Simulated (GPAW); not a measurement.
# Dielectric function of GaP with a long-range bootstrap kernel: a student's solution corrected

Gallium phosphide in its zinc-blende form has a high refractive index and is transparent over part of the visible range, which makes it useful for small optical components. The random-phase approximation (RPA) gives its dielectric function without the attraction between the excited electron and the hole it leaves. A kernel −α/q² is a cheap way of putting some of that attraction back. How much does it raise ε at zero frequency, and at a photon energy E_b below the absorption edge?

"Zero frequency" here means the electronic response with the nuclei held still. GaP is polar, and its true static constant also contains a lattice part. The crystal is cubic, so ε is a single number for all directions.

| quantity | symbol | value | unit | origin |
| --- | --- | --- | --- | --- |
| origin of the cell | cell | measured (diffraction) | – | structure |
| k-point mesh of the calculation | k | 14×14×14 | – | setting of the run |
| cutoff for local fields | E_LF | 60 | eV | setting of the run |
| Lorentzian broadening of the spectrum | η | 0.1 | eV | setting of the run |
| least direct gap on the mesh, scissors shift included | E_g^dir | 2.894 | eV | computed [1] |
| scissors shift in both calculations | Δ | 1 | eV | chosen condition |
| static RPA dielectric constant with local fields | ε_RPA(0) | 7.943 | – | computed [2] |
| photon energy below the edge | E_b | 2.034 | eV | chosen condition |
| RPA ε₁ there | ε_RPA(E_b) | 9.195 | – | computed [2] |
| static constant without local fields (independent particles) | ε_IP(0) | 8.768 | – | computed [2] |

[1] Computed: GPAW 26.7.0, DFT, PBE, plane-wave PAW (GPAW data sets), scalar-relativistic, bands on a dense mesh at fixed density.

[2] Computed: GPAW 26.7.0, DFT, PBE, plane-wave PAW (GPAW data sets), scalar-relativistic, linear-response TDDFT, optical limit.

## A student's solution (contains one mistake)

I write x = ε_RPA(0) − 1 and x₀ = ε_IP(0) − 1:

x = 7.943 − 1 = 6.943

x₀ = 8.768 − 1 = 7.768

The bootstrap condition gives x₀ε² − bε + x = 0, with

b = x + x₀ + xx₀ = 6.943 + 7.768 + 6.943 × 7.768 = 68.64

The larger root is

ε(0) = [68.64 + √(68.64² − 4 × 6.943 × 7.768)] / (2 × 7.768)

= [68.64 + √4496] / (2 × 7.768) = (68.64 + 67.05) / (2 × 7.768) = 8.734

The strength of the kernel follows:

α = 4π/[ε(0) x₀] = 4π/(8.734 × 7.768) = 0.185

Below the edge I use the same α:

ε(E_b) = 1 + (ε_RPA(E_b) − 1)/[1 − α(ε_RPA(E_b) − 1)]

= 1 + (9.195 − 1)/[1 − 0.185 × (9.195 − 1)] = −14.88

So the kernel makes ε negative at 2.034 eV.

## Tutor's comments: where it goes wrong

The static part is right. The last formula has lost the 4π of the Coulomb potential: α must be divided by 4π before it multiplies ε_RPA − 1.

The sign of the result was a warning. A negative ε means that light cannot propagate, yet E_b lies below the absorption edge, where the crystal is transparent.

A stronger test is to put zero frequency into the last formula, which ought to return 8.734. Instead its denominator is negative there too, because x = 6.943 exceeds 1/α, which is a little over 5. If the kernel were switched on gradually, the static denominator would pass through zero on the way. The crystal would then polarise without any applied field, and the assumed ground state would be unstable.

## The derivation, with the 4π kept

In atomic units α is a pure number. Let χ̄ be the response without the long-range Coulomb term, a matrix in the reciprocal-lattice vectors G. It obeys

χ̄ = χ₀ + χ₀(v̄ + f_xc)χ̄

where v̄ is the Coulomb interaction with its G = 0 element removed. The macroscopic dielectric function is

ε = 1 − v₀χ̄₀₀, v₀ = 4π/q²

Multiplying the Dyson equation by χ₀⁻¹ from the left and χ̄⁻¹ from the right gives

χ̄⁻¹ = χ₀⁻¹ − v̄ − f_xc = χ̄_RPA⁻¹ − f_xc

or, equivalently,

χ̄ = χ̄_RPA + χ̄_RPA f_xc χ̄

The G = 0 element, called the head, contains a double sum:

χ̄₀₀ = χ̄_RPA,₀₀ + Σ_G Σ_G′ χ̄_RPA,₀G f_xc,GG′ χ̄_G′₀

The one approximation in solving this equation is to let f_xc act on the head alone, with the value −α/q². Only the term G = G′ = 0 survives:

χ̄₀₀ = χ̄_RPA,₀₀ − χ̄_RPA,₀₀ (α/q²) χ̄₀₀

Division by χ̄₀₀ χ̄_RPA,₀₀ gives

1/χ̄₀₀ = 1/χ̄_RPA,₀₀ + α/q²

Now χ̄₀₀ = −(ε − 1)/v₀, and likewise for the RPA. Dividing the equation by −v₀ turns α/q² into −α/4π, the factor the student lost:

1/(ε − 1) = 1/(ε_RPA − 1) − α/4π

ε − 1 = (ε_RPA − 1)/[1 − (α/4π)(ε_RPA − 1)]

The bootstrap condition is a prescription for the kernel, f_xc = ε⁻¹(0)/χ₀(0). With χ₀(0) = −x₀/v₀ it becomes

α/4π = 1/[ε(0) x₀]

Inserting this at zero frequency, with ε short for ε(0):

(ε − 1)(x₀ε − x) = xx₀ε

x₀ε² − (x + x₀ + xx₀)ε + x = 0

This is the student's quadratic. The product of its roots is x/x₀, which is below one, so the smaller root lies far below one and is no dielectric constant of a stable insulator. Dividing the quadratic by x₀ε shows what controls the rise:

ε(0) − ε_RPA(0) = (x/x₀)[1 − 1/ε(0)]

For large ε and weak local fields the rise tends to one unit, whatever the material.

## The working again

The static rise is

δε = 8.734 − 7.943 = 0.791

The last formula confirms its size: x/x₀ is about 0.9, and the bracket removes roughly a ninth of that.

A common shortcut puts the RPA constant in place of the independent-particle one, x₀ ≈ x. The quadratic becomes (ε − 1)² = xε, with the root

ε⁽¹⁾(0) = 1 + x/2 + √(x²/4 + x)

= 1 + 6.943/2 + √18.99 = 1 + 6.943/2 + 4.358 = 8.830

At E_b the static α is kept, and the small imaginary part that broadening gives ε_RPA is neglected:

(α/4π)(ε_RPA(E_b) − 1) = 0.185 × (9.195 − 1)/(4π) = 1.516/(4π) = 0.1206

ε(E_b) = 1 + (9.195 − 1)/(1 − 0.1206) = 1 + (9.195 − 1)/0.8794 = 10.32

n(E_b) = √10.32 = 3.212

The rise at this energy is 10.32 − 9.195 = 1.125, larger than at zero frequency for two reasons: ε_RPA − 1 in the numerator is larger, and the denominator is smaller.

A bound exciton would be a zero of that denominator below the edge. It requires

ε_c = 1 + 4π/α = 1 + 4π/0.185 = 68.9

This is more than seven times the RPA value at E_b. At a three-dimensional band edge ε_RPA stays finite, so a kernel this weak is not expected to bind anything.

## Against the full matrix solution

The reference is a computation, not a measurement. It solves the Dyson equation with the kernel on all reciprocal-lattice vectors, starting from the same kind of density-functional response.

| quantity | estimate | reference | unit | estimate less reference |
| --- | --- | --- | --- | --- |
| static constant, against the full matrix solution with the kernel on all reciprocal-lattice vectors | 8.734 | 8.745 (a) | – | −0.011 (−0.1 %) |
| static constant with ε₀ ≈ ε_RPA, same reference | 8.830 | 8.745 (a) | – | +0.085 (+1.0 %) |
| rise over the RPA | 0.791 | 0.802 (a) | – | −0.011 (−1.4 %) |
| ε₁ below the edge | 10.32 | 10.33 (a) | – | −0.010 (−0.1 %) |

(a) Full calculation, as in [2].

The agreement in ε itself flatters the formula, since most of each value was put in through ε_RPA. The rise is the fairer test, and there the closed form is 1.4 % low.

The head-only approximation would give a miss of this sign, and a rough estimate gives about the right size. On the finite G vectors the kernel opposes the Coulomb interaction and weakens the local fields, which raises ε. If it has the same 1/|q + G|² form there, it cancels one part in about 68 of that interaction. Local fields lower the static constant by 8.768 − 7.943 = 0.825, and one part in 68 of this is about 0.01, the size of the miss.

The shortcut makes the rise about a tenth too large, because it sets x/x₀ to one. The error would be worse in a material with stronger local fields.

None of this tests whether the kernel describes the electron-hole attraction in GaP correctly. It moves absorption strength to lower energy, as the attraction does, but one static α cannot produce the series of bound states of a real exciton.

## What limits the accuracy

For ε(0) the limiting input is ε_RPA(0), which depends on the chosen scissors shift of 1 eV. An error in it passes into ε(0) almost one for one. At E_b, with α fixed, the derivative of the closed form is

dε/dε_RPA = 1/[1 − (α/4π)(ε_RPA − 1)]²

so an error there is enlarged by about 1.3. The edge is also nearer, which makes ε_RPA itself more sensitive to the shift.

The static rise is sturdier, because it depends mainly on the ratio x/x₀. If x and x₀ both grow by a tenth, it changes by only about one per cent; if x alone grows by a tenth, the rise grows by slightly more than a tenth.

For GaP, then, this kernel lifts the computed RPA dielectric function by about ten per cent at zero frequency and about twelve per cent at 2.034 eV.

Wall times in the study that this comes from, which may hold more runs than are used here (GPAW, GaP, 2 atoms, cutoff 450 eV), on shared hosts:

| run | level | k-mesh | local-field cutoff | hardware | runs | wall time |
| --- | --- | --- | --- | --- | --- | --- |
| SCF | LDA | 7×7×7 | – | 1 thread of Arm Neoverse V1 | 1 | 3.2 s |
| SCF | PBE | 7×7×7 | – | 1 thread of Intel Xeon at 2.80GHz (Skylake/Cascade Lake) | 1 | 7 s |
| states at fixed density | PBE | 14×14×14 | – | 1 thread of Intel Xeon at 2.80GHz (Skylake/Cascade Lake) | 1 | 59 s |
| dielectric function | PBE | 14×14×14 | 60 eV | 1 thread of Intel Xeon at 2.80GHz (Skylake/Cascade Lake) | 2 | 11 s each |

Each time is that of one step. Some steps read the files of earlier runs, which need not all be listed here.

[Starting structures of one or more of these runs were taken from the Crystallography Open Database.]
